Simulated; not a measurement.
An input for the program (CaTiO3 (I4/mcm)):

```yaml
crystal:
  lattice:
    - [-2.7492, 2.7492, 3.8914]
    - [2.7492, -2.7492, 3.8914]
    - [2.7492, 2.7492, -3.8914]
  atoms:
    - { symbol: Ca, position: [0.75, 0.25, 0.5] }
    - { symbol: Ca, position: [0.25, 0.75, 0.5] }
    - { symbol: Ti, position: [0.0, 0.0, 0.0] }
    - { symbol: Ti, position: [0.5, 0.5, 0.0] }
    - { symbol: O, position: [0.25, 0.25, 0.0] }
    - { symbol: O, position: [0.75, 0.75, 0.0] }
    - { symbol: O, position: [0.7284, 0.2284, 0.9568] }
    - { symbol: O, position: [0.2284, 0.2716, 0.5] }
    - { symbol: O, position: [0.2716, 0.7716, 0.0432] }
    - { symbol: O, position: [0.7716, 0.7284, 0.5] }
kpoints:
  mp_grid: { grid: [4, 4, 4] }
hamiltonian:
  xc: lda
scf:
  occupations: { method: fixed }
gw:
  n_empty_bands: 755
  ecut_chi: 200.0
  qp_bands: [v3, c3]
  qp_kpoints: band_edges
  screening: { model: contour_deformation }
```

```sh
dft run input.yaml --threads 3 --pin off --max-ram 64512MiB --backend cuda --events-out ev --progress --plain --runs-dir out --devices 1 --max-vram 24GiB  # rebuilt from the run's record
```

Q: Estimate wall time and host memory on 1 × NVIDIA H100 80GB HBM3 (shared by 3 runs) with 3 threads of AMD EPYC 7R13 (Zen 3), shared host.

It took 28 s; on shared hardware allow 14 s to 56 s. Peak host memory was 2.7 GiB. The sizes that set the cost: 2277 plane waves a state, 13 irreducible k points, 795 bands summed, 749 plane waves in the screening and 8 SCF cycles.

The screening grows as filled bands × empty bands × pairs of k points, times the square of the screening basis for the matrix.

[Paths, hosts, dates, memory and timing lines, banners, echoed tables and standing remarks are left out of the program output.]

[Logs are printed without paths, hosts, clocks, repeated set-up lines and the standing remarks that a program may print on its own settings, such as how far it seeks lower states.]

[Runs of the session that timed out or met a known fault of the program may be left out.]

[Cells called generated may have been cut or substituted from an entry of the Crystallography Open Database or the Materials Project.]

[Hosts, paths, dates, database ids (printed as entryN), source tags and the programs' standing remarks are cut or masked in the printed files.]
